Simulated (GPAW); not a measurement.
# Calculated records

```json
{"subject": "Optical response of CdS (Hawleyite)", "lattice_ang": [[0.0, 2.9165, 2.9165], [2.9165, 0.0, 2.9165], [2.9165, 2.9165, 0.0]], "atoms": [["Cd", 0.0, 0.0, 0.0], ["S", 0.75, 0.75, 0.75]], "method": "DFT, PBE, plane-wave PAW (GPAW data sets), scalar-relativistic, RPA, optical limit", "program": "GPAW 26.7.0", "settings": "response mesh 10×10×10, line width 0.15 eV, local field cutoff 50 eV, cutoff 500 eV, RPA kernel", "cost": "1 run, 6.5 s in all on 1 thread of Intel Xeon 6975P-C (Granite Rapids), shared host (the runs of this entry)", "notes": "In this version of GPAW the matrix elements of the optical limit are incomplete, which can lower ε − 1 by up to a tenth where first-row anions or d states rule, and shift it by more in d metals. Excitons and phonon-assisted transitions are missing; PBE gaps are as a rule too small, which pulls the onset down and ε∞ up. Distinct maxima of Im ε, read by a parabola through the highest points, lie at 3.85 eV (5.2), 4.26 eV (5.3), 6.00 eV (6.6) and 7.64 eV (5.5).", "results": {"electronic_dielectric_constant_eps_infinity_mean_over_x_y_and_z_by_symmetry_where_fewer_were_run_rpa": "5.93", "main_peak_of_im_epsilon_first_axis": "6.00 eV"}}
```

[Machine, clock and banner lines and Python warnings are left out of the logs.]

[Logs are printed without paths, hosts, clocks, repeated set-up lines and the standing remarks that a program may print on its own settings, such as how far it seeks lower states.]

[Hosts, paths, dates, database ids (printed as entryN), source tags and the programs' standing remarks are cut or masked in the printed files.]
